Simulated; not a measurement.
**Charge state 0 of As_F in LiF (Fm-3m)**

How does the lattice of LiF (Fm-3m) respond to As_F at charge 0, and which states lie at the filling edge? The model is a cell of 54 host atoms with 1 F taken out and 1 As put in.

Program: an electronic-structure code. Level of theory: plane-wave PAW DFT, PBEsol; relaxation and single points of a defect supercell. Results are calculated unless marked as measured.

## (1) Set-up

The cell holds 54 atoms: 27 Li, 26 F and 1 As. Cell: a = 8.499 Å, b = 8.499 Å, c = 8.499 Å, α = 60.0°, β = 60.0°, γ = 60.0°. It derives from LiF (space group Fm-3m). Nearest the centre at fractional (0.500, 0.500, 0.500): As28 at 0.00 Å, Li29 at 2.00 Å, Li35 at 2.00 Å, Li51 at 2.00 Å, Li47 at 2.00 Å, Li45 at 2.00 Å, Li33 at 2.00 Å, F12 at 2.83 Å.

Coordinates:

```xyz
54
Lattice="0.0000 6.0099 6.0099 6.0099 0.0000 6.0099 6.0099 6.0099 0.0000" Properties=species:S:1:pos:R:3 pbc="T T T"
Li    0.0000    0.0000    0.0000
F     2.0033    2.0033    2.0033
Li    2.0033    2.0033    0.0000
F     4.0066    4.0066    2.0033
Li    4.0066    4.0066    0.0000
F     6.0099    6.0099    2.0033
Li    2.0033    0.0000    2.0033
F     4.0066    2.0033    4.0066
Li    4.0066    2.0033    2.0033
F     6.0099    4.0066    4.0066
Li    6.0099    4.0066    2.0033
F     8.0132    6.0099    4.0066
Li    4.0066    0.0000    4.0066
F     6.0099    2.0033    6.0099
Li    6.0099    2.0033    4.0066
F     8.0132    4.0066    6.0099
Li    8.0132    4.0066    4.0066
F    10.0165    6.0099    6.0099
Li    0.0000    2.0033    2.0033
F     2.0033    4.0066    4.0066
Li    2.0033    4.0066    2.0033
F     4.0066    6.0099    4.0066
Li    4.0066    6.0099    2.0033
F     6.0099    8.0132    4.0066
Li    2.0033    2.0033    4.0066
F     4.0066    4.0066    6.0099
Li    4.0066    4.0066    4.0066
As    6.0099    6.0099    6.0099
Li    6.0099    6.0099    4.0066
F     8.0132    8.0132    6.0099
Li    4.0066    2.0033    6.0099
F     6.0099    4.0066    8.0132
Li    6.0099    4.0066    6.0099
F     8.0132    6.0099    8.0132
Li    8.0132    6.0099    6.0099
F    10.0165    8.0132    8.0132
Li    0.0000    4.0066    4.0066
F     2.0033    6.0099    6.0099
Li    2.0033    6.0099    4.0066
F     4.0066    8.0132    6.0099
Li    4.0066    8.0132    4.0066
F     6.0099   10.0165    6.0099
Li    2.0033    4.0066    6.0099
F     4.0066    6.0099    8.0132
Li    4.0066    6.0099    6.0099
F     6.0099    8.0132    8.0132
Li    6.0099    8.0132    6.0099
F     8.0132   10.0165    8.0132
Li    4.0066    4.0066    8.0132
F     6.0099    6.0099   10.0165
Li    6.0099    6.0099    8.0132
F     8.0132    8.0132   10.0165
Li    8.0132    8.0132    8.0132
F    10.0165   10.0165   10.0165
```

The host's dielectric constants go in as inputs: 2.09 for the electrons alone, 9.46 with the ions, from a response run on this crystal (DFPT, PBEsol) at that run's own cell.

The cell's shortest repeat is 8.5 Å.

Spin is on, and the cell's moment is fixed at 2 μB.

## (2) Relaxation, PBEsol

Each atom starts 0.05 Å or so off its site in a random direction: a symmetric start keeps its symmetry, and would miss off-centre moves and Jahn–Teller distortions. Forces are taken at one point at (¼, ¼, ¼). The moment is locked at 2 μB to get this spin state; other moments, where tried, are runs of their own.

q0_M2.relax/input.yaml

```yaml
crystal:
  lattice:
    - [0.0, 2.00329385, 2.00329385]
    - [2.00329385, 0.0, 2.00329385]
    - [2.00329385, 2.00329385, 0.0]
  atoms:
    - { symbol: Li, position: [0.0, 0.0, 0.0] }
    - { symbol: F, position: [0.5, 0.5, 0.5] }
  supercell: [3, 3, 3]
  defects: [{ substitution: { at: 27, symbol: As } }]
basis:
  ecutwfc: 420
  xc_grid: 2
hamiltonian:
  xc: pbesol
  pseudopotentials: { kind: paw, paw: { folder: soft_1 }, xc_functional: pbe }
kpoints:
  mp_grid: { grid: [1, 1, 1], shift: [0.25, 0.25, 0.25] }
magnetization:
  spin_polarized: true
  initial_magnetization: 2
  spin_locking: { lock_magnetization: hard }
scf:
  occupations: { method: fixed }
  max_iter: 60
output:
  forces: true
  charged_corrections: { epsilon: 2.09, static_epsilon: 9.46 }
relax:
  f_tol: 0.02
  max_steps: 80
  random_displacement: { amplitude: 0.05, seed: 4798 }
checkpoint:
  write: "../q0_M2.relax.run"
  compress: false
  write_wavefunctions: true
  write_every: 100000
```

Started as:

```bash
dft run input.yaml --threads 4 --pin off --max-ram 7536MiB --backend cpu --events-out ev --progress --plain --runs-dir out
```

Numbers of over 12 decimals in the logs are rounded to 6 here.

Log:

```text
[... repeated set-up lines and file paths are left out, and long positions are rounded to six places ...]
Engine: dft, aarch64-unknown-linux-gnu
Pseudopotentials: kind: paw
Pseudopotential: Li, paw, valence charge 3, recommended cutoff 420 eV (normal), soft_1/Li.paw
Pseudopotential: F, paw, valence charge 7, recommended cutoff 420 eV (normal), soft_1/F.paw
Pseudopotential: As, paw, valence charge 15, recommended cutoff 420 eV (normal), soft_1/As.paw
Functional definition: PBEsol
  exchange = pbesol_x
  correlation = pbesol_c
Crystal: 54 atoms, lattice volume = 434.138 Å³
Basis set: ecut = 420 eV, 8441 PW (Γ), exchange–correlation on 120×120×120 points (8 copies of the dense FFT grid, shifted against one another)
Bands: 194, of which v1, the nominal top of the filled ones, is band 139 counted from 1 (138 counted from 0)
Symmetry: 1 space group operations
k-points: 1
Non-local potential: Li, projectors of the file, l = 0: 3, l = 1: 2, l = 2: 1
Non-local potential: F, projectors of the file, l = 0: 2, l = 1: 2, l = 2: 1
Non-local potential: As, projectors of the file, l = 0: 2, l = 1: 2, l = 2: 3, l = 3: 1
PAW form: soft (Blöchl's): semilocal exchange-correlation on the pseudo side does not see the compensation charge
PAW frozen core: F, regenerated for the run's functional, and the local potential with it (the file was generated under x = pbe(κ = 0.804, μ = 0.219515), c = pbe(β = 0.066725))
PAW frozen core: As, regenerated for the run's functional, and the local potential with it (the file was generated under x = pbe(κ = 0.804, μ = 0.219515), c = pbe(β = 0.066725))
PAW one-centre angular grid: Li, 110 points (default); XC on 64 Gauss nodes
PAW one-centre angular grid: F, 110 points (default); XC on 64 Gauss nodes
PAW one-centre angular grid: As, 590 points (default); XC on 64 Gauss nodes
Initial density: superposition of atomic densities (chi_scale 0.1, normalization cell, long waves kept (reshape's long-wave potential 0.93 eV rms))
Starting moments: Σ|m| = 2 μB on 54 of 54 sites
Initial wavefunctions: pseudopotential atomic-orbital guess
Functional: x = pbesol(κ = 0.804, μ = 0.123457), c = pbesol(β = 0.046)
SCF iter   1: F=—  HF=-31199.999849 eV  |F-HF|=—  |Δ(HF+E_count)|=         —  Δρ=6.32e-2 (↑4.72e-2 ↓6.32e-2)  dr2=1.02e2  dr2_m=9.45e-1  M=2.000 μB ∫|m|=2.049 μB  β_m=0.30  ethr=3.10e-3  ⟨swp⟩=6.0  Hψ=1336  notcnv=0  defer=102
preconditioner: auto → Resta (q_TF=auto, 2.533 Å⁻¹)  ε∞=3.0  [insulator: Δε(μ)=0.059 eV  Ē_g=18.553 eV  n_scr=112 (ndim 8)  ℏωp=26.1 eV  f_vac=0.000  ε∞_Penn≈3.0]
spin=Collinear: Resta preconditioning applied to the charge; magnetization (m = ρ↑ − ρ↓) channel mixes plain (no charge-response kernel on spin).
SCF iter   2: F=—  HF=-31181.292047 eV  |F-HF|=—  |Δ(HF+E_count)|=    1.87e1  Δρ=3.57e-2 (↑2.78e-2 ↓3.57e-2)  dr2=2.46e1  dr2_m=5.77e-1  M=2.000 μB ∫|m|=2.107 μB  β_m=0.39  ethr=3.10e-3  ⟨swp⟩=3.5  Hψ=648  notcnv=0  defer=104
SCF iter   3: F=—  HF=-31177.907283 eV  |F-HF|=—  |Δ(HF+E_count)|=    3.38e0  Δρ=2.14e-2 (↑1.76e-2 ↓2.14e-2)  dr2=4.33e0  dr2_m=2.85e-1  M=2.000 μB ∫|m|=2.127 μB  β_m=0.42  ethr=3.10e-3  ⟨swp⟩=2.5  Hψ=580  notcnv=0  defer=106
SCF iter   4: F=—  HF=-31177.551400 eV  |F-HF|=—  |Δ(HF+E_count)|=   3.56e-1  Δρ=1.08e-2 (↑8.18e-3 ↓1.08e-2)  dr2=1.03e0  dr2_m=9.34e-2  M=2.000 μB ∫|m|=2.107 μB  β_m=0.50  ethr=1.56e-3  ⟨swp⟩=2.0  Hψ=634  notcnv=0  defer=104
SCF iter   5: F=—  HF=-31177.593230 eV  |F-HF|=—  |Δ(HF+E_count)|=   4.18e-2  Δρ=4.29e-3 (↑3.01e-3 ↓4.29e-3)  dr2=1.25e-1  dr2_m=1.77e-2  M=2.000 μB ∫|m|=2.090 μB  β_m=0.55  ethr=3.70e-4  ⟨swp⟩=2.0  Hψ=634  notcnv=0  defer=104
SCF iter   6: F=—  HF=-31177.624445 eV  |F-HF|=—  |Δ(HF+E_count)|=   3.12e-2  Δρ=1.77e-3 (↑1.10e-3 ↓1.77e-3)  dr2=2.20e-2  dr2_m=3.33e-3  M=2.000 μB ∫|m|=2.083 μB  β_m=0.63  ethr=4.48e-5  ⟨swp⟩=2.0  Hψ=631  notcnv=0  defer=105
SCF iter   7: F=—  HF=-31177.629407 eV  |F-HF|=—  |Δ(HF+E_count)|=   4.96e-3  Δρ=4.94e-4 (↑3.92e-4 ↓4.94e-4)  dr2=2.49e-3  dr2_m=2.38e-4  M=2.000 μB ∫|m|=2.075 μB  β_m=0.69  ethr=7.91e-6  ⟨swp⟩=3.0  Hψ=460  notcnv=0  defer=106
SCF iter   8: F=—  HF=-31177.630062 eV  |F-HF|=—  |Δ(HF+E_count)|=   6.55e-4  Δρ=2.13e-4 (↑1.26e-4 ↓2.13e-4)  dr2=3.81e-4  dr2_m=3.74e-5  M=2.000 μB ∫|m|=2.072 μB  β_m=0.78  ethr=8.97e-7  ⟨swp⟩=2.5  Hψ=517  notcnv=0  defer=106
SCF iter   9: F=—  HF=-31177.630104 eV  |F-HF|=—  |Δ(HF+E_count)|=   4.24e-5  Δρ=1.20e-4 (↑7.65e-5 ↓1.20e-4)  dr2=1.06e-4  dr2_m=9.39e-6  M=2.000 μB ∫|m|=2.071 μB  β_m=0.76  ethr=1.37e-7  ⟨swp⟩=2.0  Hψ=516  notcnv=0  defer=106
SCF iter  10: F=—  HF=-31177.630095 eV  |F-HF|=—  |Δ(HF+E_count)|=   8.79e-6  Δρ=7.06e-5 (↑1.73e-5 ↓7.06e-5)  dr2=2.71e-5  dr2_m=5.18e-6  M=2.000 μB ∫|m|=2.071 μB  β_m=0.74  ethr=3.80e-8  ⟨swp⟩=2.0  Hψ=511  notcnv=0  defer=106
SCF iter  11: F=—  HF=-31177.630096 eV  |F-HF|=—  |Δ(HF+E_count)|=   1.14e-6  Δρ=5.17e-5 (↑7.87e-6 ↓5.17e-5)  dr2=1.38e-5  dr2_m=2.77e-6  M=2.000 μB ∫|m|=2.071 μB  β_m=0.87  ethr=3.60e-9  ⟨swp⟩=3.5  Hψ=928  notcnv=0
SCF iter  12: F=-31177.630097 eV  HF=-31177.630098 eV  |F-HF|=1.38e-6  |Δ(HF+E_count)|=   1.65e-6  Δρ=1.37e-5 (↑1.33e-5 ↓1.37e-5)  dr2=1.72e-6  dr2_m=4.40e-8  M=2.000 μB ∫|m|=2.071 μB  ethr=3.60e-9  ⟨swp⟩=3.5  Hψ=955  notcnv=0
SCF 1 converged in 12 iterations: F = -31177.630097 eV  dr2 = 1.72e-6
  greatest PAW one-centre occupation: 1.000 electrons in one spin orbital (limit 2), on the Li atom at site 34 (counted from 0), in its partial waves of l = 0
relax step   1: F+E_penalty+E_count = -31177.63009652 eV  Δ(F+E_penalty+E_count) = +0.000e0 eV  max|allowed force component| = 3.909e0 eV/Å  Δτ_max = 0.0000 Å  (12 SCF iters, dr2 threshold 1.00e-5 eV, accepted)
[... the SCF cycles and remarks between the steps are left out from here to the last step ...]
relax step   2: F+E_penalty+E_count = -31179.67841489 eV  Δ(F+E_penalty+E_count) = -2.048e0 eV  max|allowed force component| = 2.205e0 eV/Å  Δτ_max = 0.1237 Å  (7 SCF iters, dr2 threshold 1.00e-4 eV, accepted)
relax step   3: F+E_penalty+E_count = -31180.81527394 eV  Δ(F+E_penalty+E_count) = -1.137e0 eV  max|allowed force component| = 5.303e-1 eV/Å  Δτ_max = 0.2000 Å  (6 SCF iters, dr2 threshold 1.00e-4 eV, accepted)
relax step   4: F+E_penalty+E_count = -31180.85697061 eV  Δ(F+E_penalty+E_count) = -4.170e-2 eV  max|allowed force component| = 1.936e-1 eV/Å  Δτ_max = 0.1584 Å  (7 SCF iters, dr2 threshold 1.76e-5 eV, accepted)
relax step   5: F+E_penalty+E_count = -31180.83327523 eV  Δ(F+E_penalty+E_count) = +2.370e-2 eV  max|allowed force component| = 3.070e-1 eV/Å  Δτ_max = 0.2000 Å  (7 SCF iters, dr2 threshold 2.34e-6 eV, rejected (line search))
relax step   6: F+E_penalty+E_count = -31180.92450114 eV  Δ(F+E_penalty+E_count) = -6.753e-2 eV  max|allowed force component| = 4.553e-2 eV/Å  Δτ_max = 0.0930 Å  (8 SCF iters, accepted)
relax step   7: F+E_penalty+E_count = -31180.92564835 eV  Δ(F+E_penalty+E_count) = -1.147e-3 eV  max|allowed force component| = 2.163e-2 eV/Å  Δτ_max = 0.0068 Å  (6 SCF iters, accepted)
SCF iter   1: F=—  HF=-31180.925975 eV  |F-HF|=—  |Δ(HF+E_count)|=         —  Δρ=9.00e-4 (↑7.60e-4 ↓9.00e-4)  dr2=6.23e-3  dr2_m=8.82e-5  M=2.000 μB ∫|m|=2.070 μB  β_m=0.30  ethr=5.10e-6  ⟨swp⟩=5.0  Hψ=732  notcnv=0  defer=106
SCF iter   2: F=—  HF=-31180.925427 eV  |F-HF|=—  |Δ(HF+E_count)|=   5.47e-4  Δρ=6.05e-4 (↑4.80e-4 ↓6.05e-4)  dr2=2.48e-3  dr2_m=4.82e-5  M=2.000 μB ∫|m|=2.070 μB  β_m=0.54  ethr=2.24e-6  ⟨swp⟩=2.0  Hψ=630  notcnv=0  defer=106
SCF iter   3: F=—  HF=-31180.925523 eV  |F-HF|=—  |Δ(HF+E_count)|=   9.63e-5  Δρ=9.49e-5 (↑8.36e-5 ↓9.49e-5)  dr2=7.80e-5  dr2_m=6.46e-6  M=2.000 μB ∫|m|=2.070 μB  β_m=0.77  ethr=8.92e-7  ⟨swp⟩=2.0  Hψ=521  notcnv=0  defer=106
SCF iter   4: F=—  HF=-31180.926154 eV  |F-HF|=—  |Δ(HF+E_count)|=   6.30e-4  Δρ=3.73e-5 (↑3.73e-5 ↓3.59e-5)  dr2=1.21e-5  dr2_m=7.00e-8  M=2.000 μB ∫|m|=2.070 μB  β_m=0.71  ethr=2.81e-8  ⟨swp⟩=2.5  Hψ=544  notcnv=0  defer=95
SCF iter   5: F=—  HF=-31180.926151 eV  |F-HF|=—  |Δ(HF+E_count)|=   2.81e-6  Δρ=1.06e-5 (↑1.04e-5 ↓1.06e-5)  dr2=1.11e-6  dr2_m=4.93e-9  M=2.000 μB ∫|m|=2.070 μB  β_m=0.68  ethr=4.35e-9  ⟨swp⟩=2.0  Hψ=507  notcnv=0  defer=95
SCF iter   6: F=-31180.926151 eV  HF=-31180.926151 eV  |F-HF|=2.57e-8  |Δ(HF+E_count)|=   1.26e-7  Δρ=2.20e-6 (↑2.19e-6 ↓2.20e-6)  dr2=6.99e-8  dr2_m=1.12e-9  M=2.000 μB ∫|m|=2.070 μB  ethr=3.60e-11  ⟨swp⟩=2.0  Hψ=1190  notcnv=0
SCF 8 converged in 6 iterations: F = -31180.926151 eV  dr2 = 6.99e-8
relax step   8: F+E_penalty+E_count = -31180.92615066 eV  Δ(F+E_penalty+E_count) = -5.023e-4 eV  max|allowed force component| = 1.206e-2 eV/Å  Δτ_max = 0.0156 Å  (6 SCF iters, accepted)
NSCF: frozen V_eff on 1 k-points
the band table was solved once a step of the walk had ended and its energy, with any forces and stress, was formed, with the checks that follow a solve (1831 applications of the Hamiltonian). They found nothing against the state; [...]
SCF converged after 6 iterations
Stability checked in part: among states of this total moment the steps that led to this state did not find it unstable. No probe was made; neither looks for a lower state of another moment (fixed_total_moment; see scf.lower_state_search)
Magnetization: 2.0000 μB (140.0000 up, 138.0000 down)
Absolute magnetization: 2.0632 μB (∫|ρ↑−ρ↓|, with the PAW one-centre terms)
Spin contamination: 0.0033 ħ² per cell (⟨S²⟩ above its minimum at these occupations)
Per-site moments (μB) at R_I (Å): [(5.01823169467902e-6, 0.802830), (-0.000203753, 0.820413), (0.000157837, 0.804472), [... 51 left out ...]
Free energy (F): -31180.926151 eV
Harris-Foulkes:  -31180.926151 eV  (|F-HF|=2.57e-8)
Internal energy: -31180.926151 eV  (E = F + TS)
E sigma→0 (E₀):  -31180.926151 eV
Fermi energy:    6.170423 (↑ 5.631996, ↓ 6.170423) eV
--- Per-component energies (eV) ---
  E_band       = -3268.259324
  E_kinetic    = 5742.236318
  E_local      = -18674.326060  (includes V_loc(G=0)·N_el)
  E_nonlocal   = 1363.831151
  E_hartree    = 6865.510428
  E_xc         = -2317.098301
  E_vxc        = -2976.999475  (∫ρ·V_xc dr)
  E_paw        = -7738.257222  (= ΣΔE_a)
  E_vpaw       = -2454.049882  (= ΣTr[D̂ρ^β])
  E_aug_tail   = 0.025651  (compensation charges beyond the density's cutoff)
  E_ewald      = -16424.918055
  E_core_change = 2.069939  (= ΣΔE_core)
  E_smearing   = -0.000000  (= −TS)
  E_closure    = 0.000000  (closes the sum)
  Σ components = -31180.926151   (vs F -31180.926151, Δ=0.00e0)
--- Forces (eV/Å), atoms counted from 1 ---
  atom   1  Li     0.00038982     0.00085525     0.00149253
  atom   2  F     -0.00281803     0.00022931    -0.00006612
  [... 7 atoms left out ...]
  atom  10  F      0.00020827     0.00208048     0.00060534
  [... 13 atoms left out ...]
  atom  24  F     -0.00112933     0.00665863    -0.00563440
  [... 3 atoms left out ...]
  atom  28  As     0.00212100    -0.00291119    -0.00309847
  atom  29  Li    -0.00213223    -0.00193500     0.00170728
  [... 2 atoms left out ...]
  atom  32  F     -0.00076224    -0.00597702     0.00396256
  atom  33  Li    -0.00017255     0.00770935     0.00299160
  [... 1 atom left out ...]
  atom  35  Li    -0.00539966     0.00323380     0.00334685
  [... 9 atoms left out ...]
  atom  45  Li     0.00578084    -0.00041321     0.00392789
  [... 1 atom left out ...]
  atom  47  Li    -0.00061156    -0.00800392     0.00026122
  [... 3 atoms left out ...]
  atom  51  Li     0.00191829     0.00532078    -0.00578240
  [... 3 atoms left out ...]
  max |Σ_I F_I| component: 1.13e-4 eV/Å
--- Band table (eV) ---
  k-point 0 ↑: bands = ["-38.7458", "-38.7198", "-38.7147", "-38.7017", [... 186 left out ...] "18.8104", "19.0629", "19.0665", "19.1471"]
  k-point 0 ↓: bands = ["-38.7412", "-38.7172", "-38.7136", "-38.6975", [... 186 left out ...] "18.8181", "19.1324", "19.1364", "19.2141"]
--- Relaxed structure (8 steps of the walk, 7 accepted, 0 SCFs on fresh bases) ---
  F+E_penalty+E_count = -31180.92615066 eV   max|allowed force component| = 1.206e-2 eV/Å
  atoms:
    - { symbol: Li, position: [0.000643, -0.000384, 0.000525] }
    - { symbol: F, position: [0.166342, 0.165563, 0.166601] }
    [... 7 atoms left out ...]
    - { symbol: F, position: [0.152982, 0.498802, 0.499720] }
    [... 13 atoms left out ...]
    - { symbol: F, position: [0.500364, 0.160188, 0.840206] }
    [... 3 atoms left out ...]
    - { symbol: As, position: [0.500687, 0.499606, 0.500598] }
    - { symbol: Li, position: [0.310467, 0.309802, 0.674723] }
    [... 2 atoms left out ...]
    - { symbol: F, position: [0.500812, 0.839278, 0.161085] }
    - { symbol: Li, position: [0.310015, 0.672653, 0.311234] }
    [... 1 atom left out ...]
    - { symbol: Li, position: [0.326206, 0.689743, 0.690501] }
    [... 9 atoms left out ...]
    - { symbol: Li, position: [0.674013, 0.308992, 0.311274] }
    [... 1 atom left out ...]
    - { symbol: Li, position: [0.690238, 0.326138, 0.690952] }
    [... 3 atoms left out ...]
    - { symbol: Li, position: [0.690178, 0.690098, 0.325504] }
    [... 3 atoms left out ...]
```

Elapsed: 51 s, on 4 threads of Arm Neoverse V2, shared host; peak memory 1.3 GiB; 3.2 min of CPU time.

The steps of the relaxation:

| step | energy less that of the first step (eV) | largest force component (eV/Å) |
| --- | --- | --- |
| 1 | 0.0000 | 3.9089 |
| 2 | -2.0483 | 2.2050 |
| 3 | -3.1852 | 0.5303 |
| 4 | -3.2269 | 0.1936 |
| 5 | -3.2032 | 0.3070 |
| 6 | -3.2944 | 0.0455 |
| 7 | -3.2956 | 0.0216 |
| 8 | -3.2961 | 0.0121 |

Relaxation step 5 was tried and not accepted.

The atoms that moved most (Å, from the sites as typed, ahead of the random displacement, the mean shift of all atoms taken out):

| atom | dx | dy | dz | length |
| --- | --- | --- | --- | --- |
| Li47 | 0.101 | 0.281 | 0.098 | 0.314 |
| Li33 | -0.099 | -0.279 | -0.105 | 0.314 |
| Li45 | -0.281 | -0.095 | -0.103 | 0.313 |
| Li35 | 0.280 | 0.094 | 0.095 | 0.311 |
| Li29 | -0.095 | -0.096 | -0.279 | 0.310 |
| Li51 | 0.092 | 0.088 | 0.282 | 0.309 |
| F10 | -0.011 | -0.090 | -0.090 | 0.128 |
| F34 | 0.090 | 0.010 | 0.090 | 0.128 |

The largest force component ends at 0.0121 eV/Å, within the tolerance of 0.02 eV/Å. The energy fell by 3.30 eV, counted from the randomly displaced start.

Neighbours of As28 at the end:

| atom | distance (Å) |
| --- | --- |
| Li51 | 2.287 |
| Li47 | 2.287 |
| Li45 | 2.288 |
| Li35 | 2.288 |
| Li29 | 2.288 |
| Li33 | 2.289 |
| F24 | 2.886 |
| F44 | 2.886 |
| F40 | 2.886 |
| F16 | 2.886 |
| F12 | 2.886 |
| F32 | 2.886 |

(Continued in part 2 of 2.)

[Logs are printed without paths, hosts, clocks, repeated set-up lines and the standing remarks that a program may print on its own settings, such as how far it seeks lower states.]

[Hosts, paths, dates, database ids (printed as entryN), source tags and the programs' standing remarks are cut or masked in the printed files.]

[A defect's name tells the site on which it was built; relaxed atoms can leave that site.]

[For some hosts the program warned that the k-mesh of the response run may be too coarse for force constants and the static dielectric constant; such warnings are not shown here.]
